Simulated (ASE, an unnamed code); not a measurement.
## Structural relaxation of KH6C3NO5 (P2_1/c) (64 atoms)

How does KH6C3NO5 (P2_1/c) (64 atoms) relax, and what do bonds, charges and levels look like afterwards?

Main program and level: unnamed code; Kohn-Sham DFT, LDA, PAW (set soft_2), plane waves.

## Step 1: Starting point

The cell holds 64 atoms: 4 K, 24 H, 12 C, 4 N and 20 O. Cell: a = 7.457 Å, b = 13.002 Å, c = 6.816 Å, α = 90.0°, β = 105.4°, γ = 90.0°. It derives from KH6C3NO5 (P2_1/c), repeated 1×1×1. KH6C3NO5, space group P2_1/c, structure from the Crystallography Open Database, 1 x 1 x 1 conventional cells; every coordinate displaced by a Gaussian of 0.01 Å; bonds to H set to neutron lengths (C-H 1.089, N-H 1.015, O-H 0.983, B-H 1.19 Å) where the listed ones are shorter.

What the set-up can't give: The functional has no dispersion term, which matters for the binding between molecules or layers, where LDA binds through overlap of densities alone.

## Step 2: Single point at the start

The forces at the start show how far the geometry lies from a minimum of this functional.

File input.yaml:

```yaml
crystal:
  lattice:
    - [7.457, 0.0, 0.0]
    - [0.0, 13.002, 0.0]
    - [-1.81118, 0.0, 6.57096]
  atoms:
    - { symbol: K, position: [0.50144, 0.63936, 0.09526] }
    - { symbol: K, position: [0.49609, 0.14066, 0.40344] }
    - { symbol: K, position: [0.496, 0.35843, 0.90276] }
    - { symbol: K, position: [0.50348, 0.85926, 0.60005] }
    [... 54 atom lines left out ...]
    - { symbol: O, position: [0.53237, 0.06697, 0.8193] }
    - { symbol: O, position: [0.46438, 0.56664, 0.684] }
    - { symbol: O, position: [0.77266, 0.51362, 0.04042] }
    - { symbol: O, position: [0.2279, 0.01248, 0.4577] }
    - { symbol: O, position: [0.2299, 0.48713, 0.96217] }
    - { symbol: O, position: [0.76992, 0.98772, 0.53722] }
kpoints:
  mp_grid: { grid: [2, 1, 2] }
hamiltonian:
  xc: lda
scf:
  occupations: { method: fixed }
output:
  forces: true
  stress: true
  populations: intrinsic
  dos:
    method: { smearing: { sigma: 0.15 } }
    de: 0.1
    projected: { site_lists: { C: [C], H: [H], K: [K], "N": ["N"], O: [O] } }
  eigenvalues: true
```

Command:

```
$ dft run input.yaml --threads 4 --pin off --max-ram 8192MiB --backend cpu --events-out ev --progress --plain --runs-dir out
```

The job ended after 17 s (4 threads of Arm Neoverse V2, shared host; peak memory 2.2 GiB).

The run gave:

```
free energy                                      : -21879.2154 eV
free energy per atom                             : -341.8627 eV/atom
SCF cycles                                       : 10
pressure                                         : -2.085 GPa
r.m.s. force component                           : 0.6048 eV/Å
longest force                                    : 2.296 eV/Å
Fermi energy                                     : 1.208 eV
gap (highest filled to lowest empty level) : 4.446 eV
```

The r.m.s. force component of 0.60 eV/Å and the pressure of -2.1 GPa set the starting point.

Neighbours are counted within 1.21 Å (H-O), 1.34 Å (H-C), 1.27 Å (H-N), 1.68 Å (O-C), 3.48 Å (O-K), 1.67 Å (O-N), 1.85 Å (C-C), 1.77 Å (C-N).

Length of the force by element and coordination:

| element | coordination | atoms | mean length of the force (eV/Å) | spread | least | most |
| --- | --- | --- | --- | --- | --- | --- |
| C | all | 12 | 1.28 | 0.525 | 0.520 | 2.25 |
| C | 3 | 8 | 1.12 | 0.528 | 0.520 | 2.25 |
| C | 4 | 4 | 1.60 | 0.349 | 1.27 | 2.18 |
| H | all | 24 | 0.722 | 0.357 | 0.153 | 1.65 |
| K | all | 4 | 0.109 | 0.0226 | 0.0806 | 0.142 |
| N | all | 4 | 1.54 | 0.572 | 0.620 | 2.08 |
| O | all | 20 | 0.895 | 0.487 | 0.220 | 2.30 |
| O | 1 | 4 | 0.505 | 0.181 | 0.220 | 0.720 |
| O | 3 | 8 | 0.698 | 0.173 | 0.446 | 0.987 |
| O | 4 | 8 | 1.29 | 0.526 | 0.544 | 2.30 |

## Step 3: Cell and atoms relaxed

The cell is relaxed with the atoms, since the starting lattice needn't suit this functional.

input.yaml, the sections that differ from step 2:

```yaml
output:
  forces: true
relax:
  f_tol: 0.03
  max_steps: 200
  cell: {}
# crystal, kpoints, hamiltonian, scf: as in step 2
```

Wall time 98 s (4 threads); peak memory 2.1 GiB.

Relaxation path:

| step | energy less that of the first step (eV) | largest force component (eV/Å) | pressure (GPa) | volume (Å³) |
| --- | --- | --- | --- | --- |
| 1 | 0.0000 | 2.2061 | -2.09 | 637.09 |
| 2 | -0.8867 | 1.3994 | 0.90 | 574.85 |
| 3 | -1.1699 | 1.0718 | -0.07 | 589.46 |
| 4 | -1.2262 | 0.3171 | 0.61 | 591.15 |
| 5 | -1.2734 | 0.2428 | -0.14 | 594.21 |
| 6 | -1.2851 | 0.1387 | -0.08 | 592.75 |
| 7 | -1.3007 | 0.0937 | -0.01 | 591.87 |
| 8 | -1.3033 | 0.0364 | 0.00 | 591.73 |
| 9 | -1.3049 | 0.0283 | 0.00 | 591.55 |
| 10 | -1.1321 | 0.0272 | -0.45 | 591.55 |
| 11 | -1.2029 | 0.0553 | 0.12 | 580.38 |
| 12 | -1.1914 | 0.0340 | 0.00 | 582.97 |
| 13 | -1.1914 | 0.0226 | 0.00 | 582.98 |
| 14 | -1.1450 | 0.0226 | -0.06 | 582.98 |
| 15 | -1.1528 | 0.0091 | 0.00 | 581.66 |
| 16 | -1.1450 | 0.0092 | 0.00 | 581.66 |

| cell as run | before | after | change |
| --- | --- | --- | --- |
| a (Å) | 7.457 | 7.310 | -2.0 % |
| b (Å) | 13.002 | 12.559 | -3.4 % |
| c (Å) | 6.816 | 6.589 | -3.3 % |
| β (°) | 105.41 | 105.94 | +0.5 % |
| volume (Å³/atom) | 9.95 | 9.09 | -8.7 % |

The atoms that moved most (Å, as changes of fractional coordinates times the final cell):

| atom | dx | dy | dz | length |
| --- | --- | --- | --- | --- |
| H12 | -0.152 | -0.047 | -0.074 | 0.175 |
| O64 | 0.037 | -0.115 | 0.123 | 0.172 |
| H9 | -0.145 | 0.060 | -0.052 | 0.165 |
| O63 | -0.038 | -0.108 | -0.119 | 0.165 |
| H10 | 0.128 | 0.061 | 0.064 | 0.156 |
| H11 | 0.122 | -0.051 | 0.081 | 0.155 |
| O62 | -0.032 | 0.116 | -0.090 | 0.150 |
| O61 | 0.022 | 0.102 | 0.102 | 0.146 |

The relaxation changed the energy by -17.9 meV/atom, and atoms moved by 0.091 Å r.m.s., 0.17 Å at most.

## Step 4: Structure statistics after relaxation

Bonds before and after, by the cutoffs listed below:

| pair | bonds before | bonds after | mean before (Å) | mean after (Å) | spread before (Å) | spread after (Å) |
| --- | --- | --- | --- | --- | --- | --- |
| H-O | 12 | 12 | 0.987 | 1.011 | 0.012 | 0.022 |
| H-C | 8 | 8 | 1.085 | 1.106 | 0.009 | 0.004 |
| H-N | 4 | 4 | 1.024 | 1.037 | 0.015 | 0.000 |
| O-C | 12 | 12 | 1.250 | 1.253 | 0.018 | 0.012 |
| O-K | 32 | 32 | 2.861 | 2.774 | 0.100 | 0.087 |
| O-N | 4 | 4 | 1.401 | 1.360 | 0.004 | 0.000 |
| C-C | 8 | 8 | 1.522 | 1.497 | 0.027 | 0.003 |
| C-N | 4 | 4 | 1.345 | 1.327 | 0.006 | 0.000 |

Density 2.00 g/cm³, 9.088 Å³ an atom.

Pair distribution functions g(r), in bins of 0.2 Å:

| r (Å) | total | H-H | H-O | H-C | H-K | H-N | O-O |
| --- | --- | --- | --- | --- | --- | --- | --- |
| 0.90 | 0.95 | 0.00 | 4.05 | 0.00 | 0.00 | 0.00 | 0.00 |
| 1.10 | 1.57 | 0.00 | 1.83 | 5.10 | 0.00 | 9.20 | 0.00 |
| 1.30 | 1.35 | 0.00 | 0.00 | 0.00 | 0.00 | 0.00 | 0.00 |
| 1.50 | 0.79 | 1.29 | 0.83 | 0.00 | 0.00 | 0.00 | 0.00 |
| 1.70 | 0.61 | 1.02 | 1.98 | 0.00 | 0.00 | 0.00 | 0.00 |
| 1.90 | 0.12 | 0.00 | 0.00 | 0.00 | 0.00 | 2.60 | 0.00 |
| 2.10 | 0.61 | 0.00 | 0.45 | 3.60 | 0.00 | 0.00 | 0.00 |
| 2.30 | 1.01 | 1.81 | 0.00 | 1.21 | 0.00 | 0.00 | 0.94 |
| 2.50 | 1.06 | 2.48 | 1.54 | 0.99 | 0.00 | 1.51 | 0.70 |
| 2.70 | 1.15 | 1.06 | 0.78 | 1.75 | 0.00 | 1.30 | 1.94 |
| 2.90 | 0.99 | 0.96 | 1.62 | 0.00 | 0.00 | 0.00 | 0.54 |
| 3.10 | 1.35 | 0.50 | 2.40 | 1.60 | 2.93 | 0.98 | 1.22 |
| 3.30 | 1.16 | 0.59 | 0.89 | 0.87 | 3.51 | 0.93 | 1.68 |
| 3.50 | 0.69 | 1.06 | 0.48 | 0.78 | 1.57 | 0.78 | 0.56 |
| 3.70 | 1.03 | 0.81 | 0.71 | 0.48 | 0.71 | 1.47 | 1.01 |
| 3.90 | 0.94 | 0.54 | 0.76 | 1.04 | 1.91 | 1.25 | 1.83 |
| 4.10 | 1.08 | 1.74 | 1.28 | 1.15 | 0.58 | 1.18 | 0.69 |
| 4.30 | 1.07 | 1.84 | 0.31 | 1.58 | 0.00 | 0.54 | 1.01 |
| 4.50 | 0.97 | 0.23 | 1.04 | 1.29 | 1.45 | 0.94 | 0.79 |
| 4.70 | 0.82 | 0.88 | 0.69 | 1.46 | 0.44 | 1.31 | 0.22 |
| 4.90 | 0.90 | 0.53 | 1.13 | 0.40 | 1.22 | 0.41 | 0.79 |
| 5.10 | 1.00 | 0.81 | 1.19 | 0.74 | 1.12 | 0.72 | 1.15 |
| 5.30 | 0.97 | 1.14 | 1.11 | 0.69 | 1.04 | 1.39 | 1.16 |
| 5.50 | 1.07 | 0.59 | 1.28 | 0.95 | 1.92 | 0.96 | 1.84 |
| 5.70 | 1.14 | 1.23 | 1.18 | 0.99 | 0.89 | 1.77 | 1.01 |
| 5.90 | 1.06 | 0.74 | 1.26 | 1.02 | 1.12 | 1.39 | 0.86 |
| 6.10 | 0.91 | 1.26 | 0.94 | 0.77 | 0.77 | 1.04 | 1.05 |
| 6.30 | 1.05 | 1.17 | 0.87 | 0.97 | 0.50 | 1.23 | 0.93 |

Bonds by pair of elements; cutoffs follow the first minimum of g(r), held within bounds set by covalent radii, and pairs that aren't listed don't count as bonded:

| pair A-B | cutoff (Å) | bonds | mean length (Å) | spread (Å) | shortest (Å) | B about A | A about B |
| --- | --- | --- | --- | --- | --- | --- | --- |
| H-O | 1.21 | 12 | 1.01 | 0.022 | 0.995 | 0.5 | 0.6 |
| H-C | 1.34 | 8 | 1.11 | 0.004 | 1.10 | 0.333 | 0.667 |
| H-N | 1.27 | 4 | 1.04 | 0 | 1.04 | 0.167 | 1 |
| O-C | 1.68 | 12 | 1.25 | 0.012 | 1.24 | 0.6 | 1 |
| O-K | 3.27 | 32 | 2.77 | 0.087 | 2.62 | 1.6 | 8 |
| O-N | 1.67 | 4 | 1.36 | 0 | 1.36 | 0.2 | 1 |
| C-C | 1.85 | 8 | 1.50 | 0.003 | 1.50 | 1.33 | 1.33 |
| C-N | 1.73 | 4 | 1.33 | 0 | 1.33 | 0.333 | 1 |

How many atoms have how many bonded neighbours:

| element | mean | 1 | 3 | 4 | 8 |
| --- | --- | --- | --- | --- | --- |
| C | 3.33 | 0 | 8 | 4 | 0 |
| H | 1 | 24 | 0 | 0 | 0 |
| K | 8 | 0 | 0 | 0 | 4 |
| N | 3 | 0 | 4 | 0 | 0 |
| O | 3 | 4 | 8 | 8 | 0 |

Bond angles, per cent of each kind in bins of 5°:

| angle (°) | O-K-O | H-O-K | C-C-H | K-O-K | C-O-K |
| --- | --- | --- | --- | --- | --- |
| 55–60 | 3.6 | 0.0 | 0.0 | 0.0 | 0.0 |
| 60–65 | 7.1 | 0.0 | 0.0 | 0.0 | 0.0 |
| 65–70 | 7.1 | 0.0 | 0.0 | 0.0 | 0.0 |
| 70–75 | 10.7 | 0.0 | 0.0 | 0.0 | 0.0 |
| 75–80 | 7.1 | 0.0 | 0.0 | 25.0 | 0.0 |
| 80–85 | 3.6 | 0.0 | 0.0 | 25.0 | 0.0 |
| 85–90 | 10.7 | 0.0 | 0.0 | 0.0 | 0.0 |
| 90–95 | 3.6 | 0.0 | 0.0 | 0.0 | 0.0 |
| 95–100 | 7.1 | 0.0 | 0.0 | 0.0 | 0.0 |
| 100–105 | 3.6 | 33.3 | 0.0 | 25.0 | 0.0 |
| 105–110 | 3.6 | 16.7 | 75.0 | 25.0 | 25.0 |
| 110–115 | 0.0 | 16.7 | 25.0 | 0.0 | 25.0 |
| 115–120 | 3.6 | 0.0 | 0.0 | 0.0 | 25.0 |
| 120–125 | 0.0 | 0.0 | 0.0 | 0.0 | 0.0 |
| 125–130 | 3.6 | 0.0 | 0.0 | 0.0 | 0.0 |
| 130–135 | 3.6 | 16.7 | 0.0 | 0.0 | 0.0 |
| 135–140 | 0.0 | 16.7 | 0.0 | 0.0 | 25.0 |
| 140–145 | 7.1 | 0.0 | 0.0 | 0.0 | 0.0 |
| 145–150 | 7.1 | 0.0 | 0.0 | 0.0 | 0.0 |
| 150–155 | 3.6 | 0.0 | 0.0 | 0.0 | 0.0 |
| 155–160 | 0.0 | 0.0 | 0.0 | 0.0 | 0.0 |
| 160–165 | 3.6 | 0.0 | 0.0 | 0.0 | 0.0 |

Bond angles (no mean is given where the spread exceeds 20°):

| angle | count | mean (°) | spread (°) |
| --- | --- | --- | --- |
| O-K-O | 112 | - | - |
| H-O-K | 24 | 116 | 14.1 |
| C-C-H | 16 | 109 | 2.3 |
| K-O-K | 16 | 93.3 | 11.8 |
| C-O-K | 16 | 117 | 10.8 |

Bond length by coordination (bonds to H left out):

| element | coordination | atoms | mean bond length (Å) |
| --- | --- | --- | --- |
| C | 3 | 8 | 1.35 |
| C | 4 | 4 | 1.50 |
| O | 1 | 4 | 1.27 |
| O | 3 | 8 | 2.26 |
| O | 4 | 8 | 2.50 |

Counting bonds as in the table, 67 % of C atoms have 3, all H atoms have 1, all K atoms have 8 and all N atoms have 3 bonded neighbours.

## Step 5: Single point at the relaxed geometry

The electronic structure is read at the final geometry, in a run of its own.

File input.yaml:

```yaml
crystal:
  lattice:
    - [7.3102, -8.0e-05, -0.01955]
    - [-0.00014, 12.5585, -6.0e-05]
    - [-1.79275, -1.0e-05, 6.34059]
  atoms:
    - { symbol: K, position: [0.49135, 0.63551, 0.09698] }
    - { symbol: K, position: [0.50834, 0.1355, 0.40305] }
    - { symbol: K, position: [0.50834, 0.36476, 0.90306] }
    - { symbol: K, position: [0.49136, 0.86475, 0.59695] }
    [... 54 atom lines left out ...]
    - { symbol: O, position: [0.53394, 0.06634, 0.81907] }
    - { symbol: O, position: [0.46575, 0.56633, 0.68093] }
    - { symbol: O, position: [0.77964, 0.52173, 0.05654] }
    - { symbol: O, position: [0.22007, 0.02169, 0.44349] }
    - { symbol: O, position: [0.22004, 0.47855, 0.94344] }
    - { symbol: O, position: [0.7797, 0.97853, 0.55662] }
kpoints:
  mp_grid: { grid: [2, 1, 2] }
hamiltonian:
  xc: lda
scf:
  occupations: { method: fixed }
output:
  forces: true
  stress: true
  populations: true
  dos:
    method: { smearing: { sigma: 0.15 } }
    de: 0.1
    projected: { site_lists: { C: [C], H: [H], K: [K], "N": ["N"], O: [O] } }
  eigenvalues: true
  write_density: true
  write_potential: true
  volumetric_format: npy
```

Wall time 14 s (4 threads); peak memory 2 GiB.

Read from the output:

```yaml
free_energy: -21880.3604 eV
free_energy_per_atom: -341.8806 eV/atom
scf_cycles: 10
pressure: -0.004643 GPa
r_m_s_force_component: 0.00378 eV/Å
longest_force: 0.01448 eV/Å
fermi_energy: 2.07 eV
spacing_of_highest_filled_and_lowest_empty_level: 4.113 eV
spilling_of_the_projection: 0.009347
```

Löwdin charges by element and coordination (they lack the spilled electrons, 0.036 e an atom on average):

| element | coordination | atoms | mean charge (e) | spread | least | most |
| --- | --- | --- | --- | --- | --- | --- |
| C | all | 12 | 0.205 | 0.414 | -0.376 | 0.560 |
| C | 3 | 8 | 0.496 | 0.0641 | 0.432 | 0.560 |
| C | 4 | 4 | -0.376 | 0 | -0.376 | -0.376 |
| H | all | 24 | 0.306 | 0.0633 | 0.220 | 0.366 |
| K | all | 4 | 0.803 | 0 | 0.803 | 0.803 |
| N | all | 4 | -0.0447 | 0 | -0.0448 | -0.0447 |
| O | all | 20 | -0.526 | 0.117 | -0.757 | -0.443 |
| O | 1 | 4 | -0.475 | 0 | -0.475 | -0.475 |
| O | 3 | 8 | -0.478 | 0.0225 | -0.501 | -0.456 |
| O | 4 | 8 | -0.600 | 0.157 | -0.757 | -0.443 |

States in the cell by windows of 1 eV, zero at the Fermi level; the larger projections on atomic orbitals stand beside the total:

| from (eV) | to (eV) | total | O p | C p | H s | N p | K p |
| --- | --- | --- | --- | --- | --- | --- | --- |
| -14 | -13 | 3.0 | 0.2 | 0.8 | 0.4 | 0.0 | 0.0 |
| -13 | -12 | 5.0 | 0.2 | 1.4 | 0.7 | 0.0 | 0.0 |
| -12 | -11 | 0.0 | 0.0 | 0.0 | 0.0 | 0.0 | 0.0 |
| -11 | -10 | 24.2 | 0.7 | 0.1 | 0.1 | 0.1 | 23.0 |
| -10 | -9 | 8.8 | 2.0 | 1.0 | 1.2 | 2.9 | 0.2 |
| -9 | -8 | 12.0 | 4.4 | 1.7 | 1.9 | 2.3 | 0.1 |
| -8 | -7 | 11.0 | 5.1 | 2.4 | 1.5 | 0.5 | 0.1 |
| -7 | -6 | 17.7 | 7.0 | 6.0 | 1.6 | 0.9 | 0.1 |
| -6 | -5 | 18.5 | 9.7 | 4.1 | 1.0 | 1.4 | 0.1 |
| -5 | -4 | 13.4 | 6.6 | 3.5 | 1.3 | 0.7 | 0.1 |
| -4 | -3 | 19.0 | 10.8 | 4.6 | 1.9 | 0.4 | 0.1 |
| -3 | -2 | 10.4 | 9.0 | 0.5 | 0.3 | 0.1 | 0.0 |
| -2 | -1 | 31.5 | 27.4 | 1.5 | 0.5 | 1.1 | 0.1 |
| -1 | 0 | 15.7 | 11.2 | 0.9 | 0.2 | 2.8 | 0.0 |
| 0 | 1 | 1.6 | 0.9 | 0.1 | 0.0 | 0.5 | 0.0 |
| 1 | 3 | 0.0 | 0.0 | 0.0 | 0.0 | 0.0 | 0.0 |
| 3 | 4 | 0.2 | 0.1 | 0.1 | 0.0 | 0.0 | 0.0 |
| 4 | 5 | 12.0 | 3.4 | 5.8 | 1.0 | 0.7 | 0.0 |

With fixed occupations the program's Fermi level is the highest filled level; weight inside the gap is the broadening of levels at its edges.

Between -26 and -14 eV lie 48 more states.

The levels nearest the highest filled one (over half full), pooled over k-points and spins:

| level less the highest filled one (eV) | occupation |
| --- | --- |
| -0.0276 | 2 |
| -0.0101 | 2 |
| -0.0096 | 2 |
| -0.0074 | 2 |
| -0.0013 | 2 |
| 0 | 2 |
| 4.11 | 0 |
| 4.20 | 0 |
| 4.20 | 0 |
| 4.22 | 0 |
| 4.27 | 0 |
| 4.27 | 0 |

Mean Löwdin charges: C +0.21, H +0.31, K +0.80, N -0.04, O -0.53 e (they miss 0.93 % of the electrons, so they add up to more than the cell's charge). The largest share in the top eV of filled states is O p (71 % of the projected weight), and in the lowest eV of empty states C p (51 % of the projected weight).

1 further run on a deliberately doubtful input is not shown.

## Step 6: What came out

* energy change in the relaxation: -17.89 meV/atom
* r.m.s. displacement: 0.091 Å
* largest displacement: 0.175 Å
* free energy per atom: -341.8806 eV/atom
* density: 2.001 g/cm³
* pressure: -0.004643 GPa
* r.m.s. force component: 0.00378 eV/Å
* gap (highest filled to lowest empty level): 4.113 eV
* wall time of the 4 DFT runs, those left out included: 2.2 min

In words: Relaxation lowers the energy by 17.9 meV/atom and moves atoms by 0.091 Å r.m.s.; the r.m.s. force component goes from 0.60 to 0.0038 eV/Å, the pressure goes from -2.1 to -0.0046 GPa, and the gap from 4.45 to 4.11 eV. Displacements are taken in the final cell, so they leave out its strain. By the final cutoffs no bond was broken or made. The cell shrank by 8.7 % in volume. First to last step the energy falls by 1.145 eV; the largest move, 0.18 Å, is that of H12, with 1 other atom within 2 % of it. The O-K bonds change most in mean length: from 2.861 Å (spread 0.100) to 2.774 Å (spread 0.087). Counting bonds as in the table, 67 % of C atoms have 3, all H atoms have 1, all K atoms have 8 and all N atoms have 3 bonded neighbours. The highest filled and lowest empty levels differ by 4.11 eV on the run's k-points; the mesh holds the band edges only if they fold onto it, so the gap at this level can be narrower or closed, while local or semilocal functionals tend to narrow gaps against experiment.

[Logs are printed without paths, hosts, clocks, repeated set-up lines and the standing remarks that a program may print on its own settings, such as how far it seeks lower states.]

[Hosts, paths, dates, database ids (printed as entryN), source tags and the programs' standing remarks are cut or masked in the printed files.]
